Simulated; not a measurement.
# The substitutional impurity F_P in BP (F-43m) at charge −1, part 2 of 2

How does the lattice of BP (F-43m) respond to F_P at charge −1, and which states lie at the filling edge? The model is a cell of 54 host atoms with 1 P taken out and 1 F put in.

Plane-wave PAW DFT, r2SCAN; relaxation and single points of a defect supercell at fixed charge in a uniform background.

So far. Step 2 (Relaxation, r2SCAN): Among the atoms that came to bonding distance: B33–F10 1.40 Å (from 1.96).

### 3. Single point on the relaxed structure

Level of this step: plane-wave PAW DFT, r2SCAN; single point of a charged defect supercell on the structure relaxed with r2SCAN; PAW set soft_1.

This run also reports how far each state near the gap is spread, and the spin density at the nuclei.

File qm1_M1.point/input.yaml:

```yaml
crystal:
  checkpoint: "../qm1_M1.relax.run"
  host: checkpoint
total_charge: -1
basis:
  ecutwfc: 500
  xc_grid: 2
hamiltonian:
  xc: r2scan
  pseudopotentials: { kind: paw, paw: { folder: soft_1 } }
kpoints:
  mp_grid: { grid: [2, 2, 2], shift: [0.5, 0.5, 0.5] }
magnetization:
  spin_polarized: true
  initial_magnetization: 1
  spin_locking: { lock_magnetization: hard }
scf:
  occupations: { method: fixed }
  max_iter: 80
output:
  forces: true
  eigenvalues: true
  charged_corrections:
    epsilon: 9.31
    static_epsilon: 9.42
    defect_position: [0.25, 0.583333, 0.583333]
  eigenstates: { localisation: true }
  populations: true
  efg: {}
checkpoint:
  read: "../qm1_M1.relax.run"
  write: "../qm1_M1.point.run"
  compress: false
  write_wavefunctions: false
  write_every: 100000
```

Run with:

```bash
> dft run input.yaml --threads 4 --pin off --max-ram 7536MiB --backend cpu --events-out ev --progress --plain --runs-dir out
```

Numbers of over 12 decimals in the logs are rounded to 6 here.

What it wrote:

```text
[...]
crystal.checkpoint: the structure is that of <dir>, a `relax` run, at its step 12: its result, under r2scan at a charge of -1 e; 54 atoms read, 0 with a starting moment; crystal.structure_sha256 for this input is
[...]
Crystal: 54 atoms, lattice volume = 630.129 Å³
Basis set: ecut = 500 eV, 16049 PW (Γ), exchange–correlation on 144×144×144 points (8 copies of the dense FFT grid, shifted against one another)
Bands: 164, of which v1, the nominal top of the filled ones, is band 110 counted from 1 (109 counted from 0)
Symmetry: 1 space group operations
[...]
k-points: 4 of 8 (time reversal used)
[...]
Stability of the state it starts from, as read at its close in the collinear treatment: not read, because the mixer in use, unlike msr1, does not test its closes by its own steps (another_mixer); its run was given moments
Starting moments: Σ|m| = 1 μB on 54 of 54 sites; this step starts from the density that it was given
[...]
SCF iter   1: F=—  HF=-24786.340021 eV  |F-HF|=—  |Δ(HF+E_count)|=         —  Δρ=1.24e-6 (↑1.24e-6 ↓1.21e-6)  dr2=2.46e-8  dr2_τ=3.89e-10  dr2_m=8.28e-11  M=1.000 μB ∫|m|=2.523 μB  β_m=1.20  ethr=3.56e-11  ⟨swp⟩=3.0  Hψ=3092  notcnv=0
[...]
SCF iter   2: F=-24786.340021 eV  HF=-24786.340021 eV  |F-HF|=2.33e-9  |Δ(HF+E_count)|=   2.30e-9  Δρ=9.07e-7 (↑9.07e-7 ↓8.91e-7)  dr2=1.45e-8  dr2_τ=2.14e-10  dr2_m=2.05e-11  M=1.000 μB ∫|m|=2.523 μB  ethr=1.12e-11  ⟨swp⟩=3.0  Hψ=2232  notcnv=0
SCF 1 converged in 2 iterations: F = -24786.340021 eV  dr2 = 1.45e-8
[...]
this state was not tested for a lower state beside it, because the mixer in use, unlike msr1, does not test its closes by its own steps (another_mixer; see scf.mixing.algorithm and scf.lower_state_search)
SCF converged after 2 iterations
Magnetization: 1.0000 μB (110.0000 up, 109.0000 down)
Absolute magnetization: 2.5324 μB (∫|ρ↑−ρ↓|, with the PAW one-centre terms)
[...]
Per-site moments (μB) at R_I (Å): [(0.00300119, 0.810216), (-0.000124908, 0.810922), (0.00740473, 0.809411), [... 51 left out ...]
Free energy (F): -24786.340021 eV
[...]
Internal energy: -24786.340021 eV  (E = F + TS)
E sigma→0 (E₀):  -24786.340021 eV
Fermi energy:    10.257428 (↑ 10.257428, ↓ 9.712189) eV
[...]
--- Forces (eV/Å), atoms counted from 1 ---
  atom   1  B     -0.00007564    -0.00008538    -0.00006905
  atom   2  P     -0.00023113     0.00023167    -0.00020593
  [... 1 atom left out ...]
  atom   4  P     -0.00010683    -0.00005953     0.00015178
  [... 1 atom left out ...]
  atom   6  P     -0.00041902    -0.00044842     0.00030204
  [... 3 atoms left out ...]
  atom  10  F      0.00318684     0.00486764    -0.00491028
  [... 6 atoms left out ...]
  atom  17  B     -0.00059110     0.00031781    -0.00034894
  [... 4 atoms left out ...]
  atom  22  P     -0.00021872    -0.00029850    -0.00015926
  [... 6 atoms left out ...]
  atom  29  B     -0.00004118    -0.00144011     0.00121582
  [... 3 atoms left out ...]
  atom  33  B     -0.00275788    -0.00395371     0.00362613
  [... 1 atom left out ...]
  atom  35  B     -0.00094536    -0.00018728    -0.00064144
  [... 10 atoms left out ...]
  atom  46  P     -0.00034570     0.00030692     0.00006159
  [... 5 atoms left out ...]
  atom  52  P      0.00079633    -0.00067437    -0.00009315
  [... 2 atoms left out ...]
  max |Σ_I F_I| component: 5.70e-3 eV/Å
--- PAW observables at the nuclei: V_zz in 10²¹ V/m², potentials from the cell's mean, atoms counted from 1 ---
  [... 6 lines on atoms farther from the defect left out ...]
  atom   4  P  V_zz =    -1.130276   η = 0.1621   by run symmetry: allowed
            electrostatic potential = -1494.939420 V   contact ρ = 16083.682600 e/Å³   contact ρ_s (e/Å³): all electrons +0.356019, valence +0.327423
  [... 2 lines on atoms farther from the defect left out ...]
  atom   6  P  V_zz =    -1.461383   η = 0.1511   by run symmetry: allowed
[...]
atom  10  F  V_zz =   +15.635931   η = 0.0979   by run symmetry: allowed
[...]
atom  17  B  V_zz =    +0.443446   η = 0.1476   by run symmetry: allowed
[...]
atom  22  P  V_zz =    -1.267446   η = 0.2231   by run symmetry: allowed
[...]
atom  29  B  V_zz =    +0.848511   η = 0.0800   by run symmetry: allowed
[...]
atom  33  B  V_zz =    +0.719759   η = 0.0585   by run symmetry: allowed
[...]
atom  35  B  V_zz =    +0.507069   η = 0.0551   by run symmetry: allowed
[...]
atom  46  P  V_zz =    -1.396886   η = 0.3684   by run symmetry: allowed
[...]
atom  52  P  V_zz =    -1.504493   η = 0.1716   by run symmetry: allowed
[...]
--- Charged-cell corrections in eV (Makov–Payne, q = -1.000 e, ε = 9.310 of the electrons, 9.420 with the ions) ---
[...]
E_corr1          = +0.260537  (monopole, q²α_M/2εL)
  F Makov-Payne    = n/a  (the rows are of the electrons' constant alone; dft place-levels tells what screens the charge)
[...]
--- Band table (eV; the first three rows and the last of 8) ---
[...]
[... further k-points left out ...]
--- Löwdin populations: 54 sites ---
  site symbol       q [e]    m [muB]
     0      B      3.6466     0.0065
     1      P      4.3153     0.0000
  [... 1 atom left out ...]
     3      P      4.2820     0.0377
  [... 1 atom left out ...]
     5      P      4.2750     0.0284
  [... 3 atoms left out ...]
     9      F      7.3042     0.0167
  [... 6 atoms left out ...]
    16      B      3.6137     0.6632
  [... 4 atoms left out ...]
    21      P      4.2816     0.0362
  [... 6 atoms left out ...]
    28      B      3.5892    -0.5389
  [... 3 atoms left out ...]
    32      B      3.1835     0.0099
  [... 1 atom left out ...]
    34      B      3.6150     0.6422
  [... 10 atoms left out ...]
    45      P      4.2812    -0.0202
  [... 5 atoms left out ...]
    51      P      4.2795    -0.0395
  [... 2 atoms left out ...]
  spilling = 0.008849 (of n_electrons = 219.000000)
```

Elapsed: 60 s, on 4 threads of Arm Neoverse V1, shared host; peak memory 3 GiB; 3.9 min of CPU time.

States next to the filling edge at the first k-point, on the run's own zero (eigenstates.tsv). The participation number counts the atoms that a state is spread over, of 54; bands count from 0.

```csv
spin,band,energy (eV),occupation,participation,largest share on,share
down,103,7.688,1.00,49.0,B31,0.03
down,104,7.734,1.00,46.3,B3,0.03
down,105,7.838,1.00,49.8,B9,0.03
down,106,8.503,1.00,46.7,B29,0.05
down,107,8.562,1.00,50.5,B9,0.03
down,108,9.257,1.00,9.7,B29,0.29
down,109,10.695,0.00,36.7,B35,0.08
down,110,10.835,0.00,51.5,P20,0.03
down,111,10.877,0.00,51.4,P36,0.03
down,112,11.073,0.00,47.3,B35,0.04
down,113,11.166,0.00,46.6,B51,0.03
up,104,7.716,1.00,46.3,B45,0.03
up,105,7.791,1.00,48.5,B9,0.03
up,106,8.463,1.00,43.8,B17,0.07
up,107,8.547,1.00,50.4,B9,0.03
up,108,8.951,1.00,14.2,B35,0.17
up,109,10.086,1.00,9.0,B35,0.25
up,110,10.774,0.00,45.7,B29,0.07
up,111,10.854,0.00,50.9,P30,0.03
up,112,10.971,0.00,48.9,P30,0.03
up,113,11.111,0.00,44.5,B29,0.07
up,114,11.169,0.00,44.5,P32,0.03
```

Under r2SCAN at the first k-point of a 2×2×2 shifted mesh, the highest filled state is spin up, spread over 9 of 54 atoms, and the lowest empty one, 0.61 eV above it, is spin down, spread over 37 of 54 atoms.

Valence electrons by atom (Löwdin), nearest atoms first, with the excess over far atoms of the same element, which can also hold differences between inequivalent host sites (the log counts sites from 0):

```csv
atom,distance from the centre (Å),electrons,excess
F10,0.61,7.304,-
B33,2.01,3.183,-0.459
B29,2.18,3.589,-0.054
B17,2.21,3.614,-0.029
B35,2.23,3.615,-0.028
P4,3.18,4.282,-0.035
P22,3.18,4.282,-0.036
P46,3.19,4.281,-0.036
```

The largest moments in the atoms' spheres: B17 0.25, B35 0.24, B29 -0.20, B53 0.03, B31 0.02, B49 0.02 μB.

From the caveats of place-levels on the r2SCAN run of this state at a 2×2×2 shifted mesh, each cut to its opening words:

- charge −1 (1 μB): it parts from the run at its places by a charge that spreads by about 1.7 Å along one vector (1.4 Å or more is wide), by its potential at epsilon 9.31, taken [...]
- charge −1 (1 μB): its alignment with the host at atomic sites is doubtful: the mean over the far sites moves by +0.0860 eV from their farther parts to their nearer, more than [...]
- charge −1 (1 μB): flagged: stability check not made

### 4. Outcome

```
charge                                                                 : −1
total moment                                                           : 1.00 μB, locked in the input
energy gained in the first finished relaxation of this state as set up : 2.82 eV, from the randomly displaced start
largest displacement from the ideal sites                              : 0.61 Å
neighbours of F10                                                      : B 1.40, B 2.47, B 2.49, B 2.49, P 2.74, P 2.75, P 2.75 Å
move of F10 off its site                                               : 0.61 Å
highest filled state at the first k-point                              : spin up, spread over 9 of 54 atoms
lowest empty state at the first k-point                                : 0.61 eV above it, spin down, spread over 37 of 54 atoms
```

In words: At charge −1 the cell relaxes by 2.82 eV from its start (a figure that depends in part on that start) in its first finished relaxation; after the last one (r2SCAN) atoms stand up to 0.61 Å from the ideal sites; at the first k-point the highest filled state is spread over 9 of 54 atoms and the lowest empty one lies 0.61 eV above it. place-levels (r2SCAN) holds charge −1 at 1 μB, and puts (0/−1) at 1.42 eV above the valence top, with a gap of 1.41 eV. The energy fell by 2.821 eV from the randomly displaced start; against the sites as typed, F10 ends farthest off, by 0.61 Å, once the mean shift is taken out. F10 ends 0.61 Å from where it was put, so the defect's name tells the start alone. Against a neutral run at the same places, place-levels reads the difference in charge as wide (1.67 Å where it is widest against the cell, wide from 1.36 Å); the carrier so read can be that of either run. Keep in mind: r2SCAN makes the gap too small and tends to spread out bound carriers.

[Logs are printed without paths, hosts, clocks, repeated set-up lines and the standing remarks that a program may print on its own settings, such as how far it seeks lower states.]

[Hosts, paths, dates, database ids (printed as entryN), source tags and the programs' standing remarks are cut or masked in the printed files.]

[A defect's name tells the site on which it was built; relaxed atoms can leave that site.]

[For some hosts the program warned that the k-mesh of the response run may be too coarse for force constants and the static dielectric constant; such warnings are not shown here.]
